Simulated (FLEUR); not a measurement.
**Collinear magnetic orders of FeSb with FLEUR**

Wanted: the moments of FeSb and the energy of each order that was tried.

Calculated with FLEUR MaX-R8.1; PBE; all-electron FLAPW, Dirac cores, scalar-relativistic bands.

The database entry behind the starting cell differs from later determinations by our own check (0.1 to 0.3 % short, probably kX units), so it need not match the best structure at ambient conditions.

## (1) Set-up

The structure is hexagonal, space group P6_3/mmc (No. 194). Conventional cell: a = 4.060 Å, b = 4.060 Å, c = 5.130 Å, α = 90.00°, β = 90.00°, γ = 120.00°. Fe has 2 Fe at 2.56 Å and 6 Sb at 2.67 Å nearest. Nearest to Sb lie 6 Fe at 2.67 Å. Farther neighbours are not listed.

## (2) Start 1: ferro ++

The parallel start comes first: it shows whether parallel moments hold.

inpgen writes inp.xml from crystal.txt; cutoffs, mixing, functional, smearing and local orbitals are then set in the file. The k list default-1 (kpts.xml, not shown) is a Γ-centred 10×10×8 mesh; where the ranks do not divide the number of points, some are split in two of half the weight.

Input file inp.xml:

```
<?xml version="1.0" encoding="UTF-8" standalone="no"?>
<fleurInput fleurInputVersion="0.39">
   <comment>
      FeSb
   </comment>
   <calculationSetup>
      <cutoffs Kmax="3.6" Gmax="10.8" GmaxXC="10.8" numbands="0"/>
      <scfLoop itmax="90" minDistance="0.00002" maxIterBroyd="15" imix="Anderson" alpha="0.05" precondParam="0.0" spinf="2.0" sdNocoIR="T"/>
      <coreElectrons ctail="T" frcor="F" kcrel="0" coretail_lmax="0"/>
      <xcFunctional name="pbe" relativisticCorrections="F"/>
      <magnetism jspins="2"/>
      <soc l_soc="F" theta="0.0" phi="0.0" spav="F"/>
      <expertModes spex="0" secvar="F"/>
      <geometryOptimization l_f="F" forcealpha="1.0" forcemix="BFGS" epsdisp="0.00001" epsforce="0.00001"/>
      <ldaU l_linMix="F" mixParam="0.05" spinf="1.0"/>
   </calculationSetup>
   <cell>
      <bzIntegration valenceElectrons="62.0" mode="hist" fermiSmearingEnergy="0.00367493">
         <kPointListSelection listName="default-1"/>
         <xi:include xmlns:xi="http://www.w3.org/2001/XInclude" href="kpts.xml"> </xi:include>
      </bzIntegration>
      <xi:include xmlns:xi="http://www.w3.org/2001/XInclude" href="sym.xml"> </xi:include>
      <bulkLattice scale="1.0">
         <bravaisMatrix>
            <row-1>    7.6722880659137935     0.0000000000000000     0.0000000000000000</row-1>
            <row-2>   -3.8361440329568968     6.6443963702294768     0.0000000000000000</row-2>
            <row-3>    0.0000000000000000     0.0000000000000000     9.6942950191980000</row-3>
         </bravaisMatrix>
      </bulkLattice>
   </cell>
   <atomSpecies>
      <species name="Iron (Fe) 2.800" element="Fe" atomicNumber="26">
         <mtSphere radius="2.36" gridPoints="781" logIncrement="0.016"/>
         <atomicCutoffs lmax="8" lnonsphr="6"/>
         <electronConfig flipSpins="F">
            <coreConfig>(1s1/2) (2s1/2) (2p1/2) (2p3/2)</coreConfig>
            <valenceConfig>(3s1/2) (3p1/2) (3p3/2) (4s1/2) (3d3/2) (3d5/2)</valenceConfig>
            <stateOccupation state="(3d3/2)" spinUp="1.4" spinDown="1.0"/>
            <stateOccupation state="(3d5/2)" spinUp="3.0" spinDown="0.6"/>
         </electronConfig>
         <energyParameters s="4" p="4" d="3" f="4"/>
         <lo type="SCLO" l="0" n="3" eDeriv="0"/>
         <lo type="SCLO" l="1" n="3" eDeriv="0"/>
      </species>
      <species name="Antimony (Sb)" element="Sb" atomicNumber="51">
         <mtSphere radius="2.56" gridPoints="847" logIncrement="0.015"/>
         <atomicCutoffs lmax="10" lnonsphr="8"/>
         <electronConfig flipSpins="F">
            <coreConfig>(1s1/2) (2s1/2) (2p1/2) (2p3/2) (3s1/2) (3p1/2) (3p3/2) (4s1/2) (3d3/2) (3d5/2) (4p1/2) (4p3/2)</coreConfig>
            <valenceConfig>(5s1/2) (4d3/2) (4d5/2) (5p1/2) (5p3/2)</valenceConfig>
            <stateOccupation state="(5p1/2)" spinUp="0.500000" spinDown="0.500000"/>
            <stateOccupation state="(5p3/2)" spinUp="1.000000" spinDown="1.000000"/>
         </electronConfig>
         <energyParameters s="5" p="5" d="5" f="4"/>
         <lo type="SCLO" l="2" n="4" eDeriv="0"/>
      </species>
   </atomSpecies>
   <atomGroups>
      <atomGroup species="Iron (Fe) 2.800">
         <relPos label="                   1">.0000000000 .0000000000 .0000000000</relPos>
         <relPos label="                   2">.0000000000 .0000000000 1.000/2.000</relPos>
         <force calculate="T" relaxXYZ="TTT"/>
      </atomGroup>
      <atomGroup species="Antimony (Sb)">
         <relPos label="                   3">1.000/3.000 -1.000/3.000 1.000/4.000</relPos>
         <relPos label="                   4">-1.000/3.000 1.000/3.000 -1.000/4.000</relPos>
         <force calculate="T" relaxXYZ="TTT"/>
      </atomGroup>
   </atomGroups>
   <output dos="F" band="F" slice="F">
      <bandDOS minEnergy="-.5*Htr" maxEnergy="0.5*Htr" sigma="0.015" storeEVData="T"/>
      <plotting iplot="0" polar="F">
         <plot TwoD="T" vec1="  1.0  0.0  0.0" vec2="  0.0  1.0  0.0" vec3="  0.0  0.0  1.0" zero="  0.0  0.0  0.0" file="plot"/>
      </plotting>
      <moessbauerParams electricFieldGradient="F" isomerShift="F" coreHyperfine="F" valenceHyperfine="F"/>
   </output>
</fleurInput>
```

Input file crystal.txt:

```
FeSb
&input film=F cartesian=F /
4.06000000002  0.00000000000  0.00000000000
-2.03000000001  3.51606313938  0.00000000000
0.00000000000  0.00000000000  5.13000000000
1.8897261246
1.0 1.0 1.0

4
26 0.00000000000  0.00000000000  0.00000000000 : 2.800
26 0.00000000000  0.00000000000  0.50000000000 : 2.800
51 0.33333333333  0.66666666667  0.25000000000
51 0.66666666667  0.33333333333  0.75000000000

&kpt div1=10 div2=10 div3=8 gamma=T /
```

Started as:

```console
$ OMP_NUM_THREADS=1 inpgen -f crystal.txt > inpgen.log  # inp.xml is then edited as shown
$ OMP_NUM_THREADS=1 mpirun -n 8 fleur_MPI > fleur.log
```

Output:

```text
Welcome to FLEUR        (www.flapw.de)
      MaX-Release 8.1          (www.max-centre.eu)

 ========== k-point set info ==========
 Selected k-point list: default-1
 k-point list type: mesh
 0 x 0 x 0
 Number of k points: 72

 ------------Calculation Setup---------------------------
 Number of MPI-tasks      :            8
 Number of PE/node        :            8
 Number of OMP-threads    :            1
 k-points in parallel     :            8
 pe's per k-point         :            1
 No of k-point loops      :            9
 Eigenvalue solver        :       lapack
 Number of basis functions:          447
 Approximate size of matrices (H+S) per k-point:         0.003 GB
 --------------------------------------------------------
 Iteration:     1   Distance:      17.72168548 me/bohr^3
 Iteration:     2   Distance:      13.26171206 me/bohr^3
 Iteration:     3   Distance:       9.20897149 me/bohr^3
 Iteration:     4   Distance:       7.42877029 me/bohr^3
 Iteration:     5   Distance:       4.50354665 me/bohr^3
 Iteration:     6   Distance:       2.76445162 me/bohr^3
 Iteration:     7   Distance:       2.70167736 me/bohr^3
 Iteration:     8   Distance:       2.14327328 me/bohr^3
 Iteration:     9   Distance:       1.82796843 me/bohr^3
 Iteration:    10   Distance:       0.78676441 me/bohr^3
 Iteration:    11   Distance:       0.53745147 me/bohr^3
 Iteration:    12   Distance:       0.28262861 me/bohr^3
 Iteration:    13   Distance:       0.20199904 me/bohr^3
 Iteration:    14   Distance:       0.13980049 me/bohr^3
 Iteration:    15   Distance:       0.08155223 me/bohr^3
 Iteration:    16   Distance:       0.08091990 me/bohr^3
 Iteration:    17   Distance:       0.07718640 me/bohr^3
 Iteration:    18   Distance:       0.05382360 me/bohr^3
 Iteration:    19   Distance:       0.01890235 me/bohr^3
 Iteration:    20   Distance:       0.00947294 me/bohr^3
 Iteration:    21   Distance:       0.00741425 me/bohr^3
 Iteration:    22   Distance:       0.00384983 me/bohr^3
 Iteration:    23   Distance:       0.00113983 me/bohr^3
 Iteration:    24   Distance:       0.00057339 me/bohr^3
 Iteration:    25   Distance:       0.00013074 me/bohr^3
 Iteration:    26   Distance:       0.00011670 me/bohr^3
 Iteration:    27   Distance:       0.00004598 me/bohr^3
 Iteration:    28   Distance:       0.00001197 me/bohr^3

 ********************************************************************
 Run finished successfully
 Stop message:
   all done
 ********************************************************************

--- out.xml (last complete iteration) ---
<iteration numberForCurrentRun="   28" overallNumber="   28">
         [... left out ...]
         <bandgap value="0.0027252091" units="eV"/>
         <sumValenceSingleParticleEnergies value="-39.5596207324" units="Htr"/>
         <FermiEnergy value="0.3387211327" units="Htr"/>
         <valenceDensity>
            <mtCharges spin="1">
               <mtCharge atomType="1" total="8.3508581" s="1.1884387" p="3.1856002" d="3.9658144" f="0.0088899"/>
               <mtCharge atomType="2" total="6.4471578" s="0.6455935" p="0.7453548" d="5.0318445" f="0.0191636"/>
            </mtCharges>
            <mtCharges spin="2">
               <mtCharge atomType="1" total="6.7145990" s="1.1763005" p="3.1797565" d="2.3477967" f="0.0088038"/>
               <mtCharge atomType="2" total="6.5370858" s="0.6465944" p="0.8370330" d="5.0334371" f="0.0161804"/>
            </mtCharges>
            <spinDependentCharge spin="1" total="32.4990597" interstitial="2.9030281" mtSpheres="29.5960316"/>
            <spinDependentCharge spin="2" total="29.5009403" interstitial="2.9975706" mtSpheres="26.5033696"/>
            <totalCharge value="62.0000000000"/>
         </valenceDensity>
         [... left out ...]
         <allElectronCharges>
            <spinDependentCharge spin="1" total="78.4990597" interstitial="2.9039580" mtSpheres="75.5951017"/>
            <spinDependentCharge spin="2" total="75.5009403" interstitial="2.9985069" mtSpheres="72.5024333"/>
            <totalCharge value="153.9999999705"/>
         </allElectronCharges>
         <magneticMomentsInMTSpheres units="muBohr">
            <globalMagMoment atomType="1" vec="0.00000   0.00000   1.63626"/>
            <localMagMoment atomType="1" vec="0.00000   0.00000   1.63626"/>
            <globalMagMoment atomType="2" vec="0.00000   0.00000  -0.08992"/>
            <localMagMoment atomType="2" vec="0.00000   0.00000  -0.08992"/>
         </magneticMomentsInMTSpheres>
         <moessbauerParams unitsHFF="kG" unitsIS="e/bohr^3" unitsEFG="Htr/bohr^2">
         </moessbauerParams>
         <totalEnergy value="   -15512.8824992644" units="Htr">
            <sumOfEigenvalues value="    -9312.9769195851">
               <coreElectrons value="-9273.4172988527"/>
               <valenceElectrons value="-39.5596207324"/>
            </sumOfEigenvalues>
            <densityCoulombPotentialIntegral value="-24985.6750525151"/>
            <densityEffectivePotentialIntegral value="-25576.7375483972"/>
            <chargeDenXCDenIntegral value="-453.4694964753"/>
            <FockExchangeEnergyValence value="0.0000000000"/>
            <FockExchangeEnergyCore value="0.0000000000"/>
            <atomTypeDependentContributions atomType="1">
               <electronNucleiInteractionDifferentMTs value="3042.4225023687"/>
               <MadelungTerm value="-18.3026073291"/>
            </atomTypeDependentContributions>
            <atomTypeDependentContributions atomType="2">
               <electronNucleiInteractionDifferentMTs value="15715.5960953255"/>
               <MadelungTerm value="-54.0149003204"/>
            </atomTypeDependentContributions>
            <tkbTimesEntropy value="0.0055028372"/>
            <freeEnergy value="-15512.8880021016"/>
            <extrapolationTo0K value="-15512.8852506830"/>
         </totalEnergy>
         <densityConvergence units="me/bohr^3">
            <chargeDensity spin="1" distance="0.0000042579"/>
            <chargeDensity spin="2" distance="0.0000090568"/>
            <overallChargeDensity distance="0.0000075462"/>
            <spinDensity distance="0.0000119735"/>
         </densityConvergence>
      </iteration>
```

Elapsed: 52 s, on 8 MPI ranks of Intel Xeon 6975P-C (Granite Rapids), shared host; peak memory 0.56 GiB.

Spin moment in the muffin-tin sphere by atom:

```
atom  spin moment in the muffin-tin sphere (μB)
 Fe1                                       1.64
 Fe2                                       1.64
 Sb3                                      -0.09
 Sb4                                      -0.09
```

Read from the output:

```yaml
free_energy: -422127.1872 eV
program_s_band_gap_on_this_mesh_in_a_metal_only_a_level_spacing: 0.002725 eV
magnetization: 2.998 μB
final_state: ferromagnetic, with opposed induced moments
```

After 28 cycles the largest moment stands at 1.64 μB.

## (3) Run 2 (antiferro q=(0,1/2,0) +--+)

Reversing part of the moments tests the sign of the couplings between them.

The cell is doubled to 8 atoms to hold this order. The mesh is halved along the doubled vector, so that both cells sample the same points. The k list default-1 (kpts.xml, not shown) is a Γ-centred 10×5×8 mesh.

inp.xml, as its differences from that of step 2:

```diff
@@ -17,3 +17,3 @@
    <cell>
-      <bzIntegration valenceElectrons="62.0" mode="hist" fermiSmearingEnergy="0.00367493">
+      <bzIntegration valenceElectrons="124.0" mode="hist" fermiSmearingEnergy="0.00367493">
          <kPointListSelection listName="default-1"/>
@@ -24,4 +24,4 @@
          <bravaisMatrix>
-            <row-1>    7.6722880659137935     0.0000000000000000     0.0000000000000000</row-1>
-            <row-2>   -3.8361440329568968     6.6443963702294768     0.0000000000000000</row-2>
+            <row-1>    7.6722880658759989     0.0000000000000000     0.0000000000000000</row-1>
+            <row-2>   -7.6722880658759989    13.2887927405345430     0.0000000000000000</row-2>
             <row-3>    0.0000000000000000     0.0000000000000000     9.6942950191980000</row-3>
@@ -39,2 +39,15 @@
             <stateOccupation state="(3d5/2)" spinUp="3.0" spinDown="0.6"/>
+         </electronConfig>
+         <energyParameters s="4" p="4" d="3" f="4"/>
+         <lo type="SCLO" l="0" n="3" eDeriv="0"/>
+         <lo type="SCLO" l="1" n="3" eDeriv="0"/>
+      </species>
+      <species name="Iron (Fe) -2.800" element="Fe" atomicNumber="26">
+         <mtSphere radius="2.36" gridPoints="781" logIncrement="0.016"/>
+         <atomicCutoffs lmax="8" lnonsphr="6"/>
+         <electronConfig flipSpins="F">
+            <coreConfig>(1s1/2) (2s1/2) (2p1/2) (2p3/2)</coreConfig>
+            <valenceConfig>(3s1/2) (3p1/2) (3p3/2) (4s1/2) (3d3/2) (3d5/2)</valenceConfig>
+            <stateOccupation state="(3d3/2)" spinUp="1.0" spinDown="1.4"/>
+            <stateOccupation state="(3d5/2)" spinUp="0.6" spinDown="3.0"/>
          </electronConfig>
@@ -60,3 +73,8 @@
          <relPos label="                   1">.0000000000 .0000000000 .0000000000</relPos>
-         <relPos label="                   2">.0000000000 .0000000000 1.000/2.000</relPos>
+         <relPos label="                   4">.0000000000 1.000/2.000 1.000/2.000</relPos>
+         <force calculate="T" relaxXYZ="TTT"/>
+      </atomGroup>
+      <atomGroup species="Iron (Fe) -2.800">
+         <relPos label="                   2">.0000000000 1.000/2.000 .0000000000</relPos>
+         <relPos label="                   3">.0000000000 .0000000000 1.000/2.000</relPos>
          <force calculate="T" relaxXYZ="TTT"/>
@@ -64,4 +82,6 @@
       <atomGroup species="Antimony (Sb)">
-         <relPos label="                   3">1.000/3.000 -1.000/3.000 1.000/4.000</relPos>
-         <relPos label="                   4">-1.000/3.000 1.000/3.000 -1.000/4.000</relPos>
+         <relPos label="                   5">1.000/3.000 1.000/3.000 1.000/4.000</relPos>
+         <relPos label="                   6">1.000/3.000 -1.000/6.000 1.000/4.000</relPos>
+         <relPos label="                   7">-1.000/3.000 1.000/6.000 -1.000/4.000</relPos>
+         <relPos label="                   8">-1.000/3.000 -1.000/3.000 -1.000/4.000</relPos>
          <force calculate="T" relaxXYZ="TTT"/>
```

Input file crystal.txt:

```
FeSb
&input film=F cartesian=F /
4.06000000000  0.00000000000  0.00000000000
-4.06000000000  7.03212627880  0.00000000000
0.00000000000  0.00000000000  5.13000000000
1.8897261246
1.0 1.0 1.0

8
26 0.00000000000  0.00000000000  0.00000000000 : 2.800
26 0.00000000000  0.50000000000  0.00000000000 : -2.800
26 0.00000000000  0.00000000000  0.50000000000 : -2.800
26 0.00000000000  0.50000000000  0.50000000000 : 2.800
51 0.33333333338  0.33333333338  0.25000000000
51 0.33333333338  0.83333333338  0.25000000000
51 0.66666666662  0.16666666662  0.75000000000
51 0.66666666662  0.66666666662  0.75000000000

&kpt div1=10 div2=5 div3=8 gamma=T /
```

Output:

```text
[banner, memory and clock lines left out]
Welcome to FLEUR        (www.flapw.de)
      MaX-Release 8.1          (www.max-centre.eu)

 ========== k-point set info ==========
 Selected k-point list: default-1
 k-point list type: mesh
 0 x 0 x 0
 Number of k points: 136

 [... set-up left out ...]
 Iteration:     1   Distance:      17.93093889 me/bohr^3
 Iteration:     2   Distance:      13.67387142 me/bohr^3
 Iteration:     3   Distance:       9.67376249 me/bohr^3
 Iteration:     4   Distance:       7.82350982 me/bohr^3
 Iteration:     5   Distance:       4.46473268 me/bohr^3
 Iteration:     6   Distance:       3.56959988 me/bohr^3
 Iteration:     7   Distance:       2.30490062 me/bohr^3
 Iteration:     8   Distance:       1.89482556 me/bohr^3
[... lines left out ...]
[... 18 iterations left out ...]
[... lines left out ...]
 Iteration:    33   Distance:       0.00029576 me/bohr^3
 Iteration:    34   Distance:       0.00016731 me/bohr^3
 Iteration:    35   Distance:       0.00011717 me/bohr^3
 Iteration:    36   Distance:       0.00006754 me/bohr^3
 Iteration:    37   Distance:       0.00005455 me/bohr^3
 Iteration:    38   Distance:       0.00002223 me/bohr^3

--- out.xml (last complete iteration) ---
<iteration numberForCurrentRun="   38" overallNumber="   38">
         [... left out ...]
         <bandgap value="0.0000001994" units="eV"/>
         <sumValenceSingleParticleEnergies value="-79.0618845355" units="Htr"/>
         <FermiEnergy value="0.3386290525" units="Htr"/>
         [... left out ...]
         <magneticMomentsInMTSpheres units="muBohr">
            <globalMagMoment atomType="1" vec="0.00000   0.00000   1.62159"/>
            <globalMagMoment atomType="2" vec="0.00000   0.00000  -1.62159"/>
            <globalMagMoment atomType="3" vec="0.00000   0.00000   0.00000"/>
         </magneticMomentsInMTSpheres>
         [... left out ...]
         <totalEnergy value="   -31025.7424048960" units="Htr">
            <sumOfEigenvalues value="   -18625.6825793248">
               <coreElectrons value="-18546.6206947893"/>
               <valenceElectrons value="-79.0618845355"/>
            </sumOfEigenvalues>
         [... left out ...]
            <freeEnergy value="-31025.7566105347"/>
            <extrapolationTo0K value="-31025.7495077154"/>
         </totalEnergy>
         <densityConvergence units="me/bohr^3">
            <chargeDensity spin="1" distance="0.0000142931"/>
            <chargeDensity spin="2" distance="0.0000143079"/>
            <overallChargeDensity distance="0.0000180003"/>
            <spinDensity distance="0.0000222263"/>
         </densityConvergence>
      </iteration>
```

The job ended after 13 min (8 MPI ranks; peak memory 1.4 GiB).

The run was cut off at its time limit.

After 38 cycles the density distance stands at 2.2e-5 me/bohr³, still falling.

(Continued in part 2 of 4.)

[Logs and program files are shortened in this print: banners, set-up blocks, solver, clock and traceback lines can be left out without a mark of their own.]

[Logs are printed without paths, hosts, clocks, repeated set-up lines and the standing remarks that a program may print on its own settings, such as how far it seeks lower states.]

[Hosts, paths, dates, database ids (printed as entryN), source tags and the programs' standing remarks are cut or masked in the printed files.]

[Where a cell is said to come from a database of computed structures, the database is the Materials Project.]
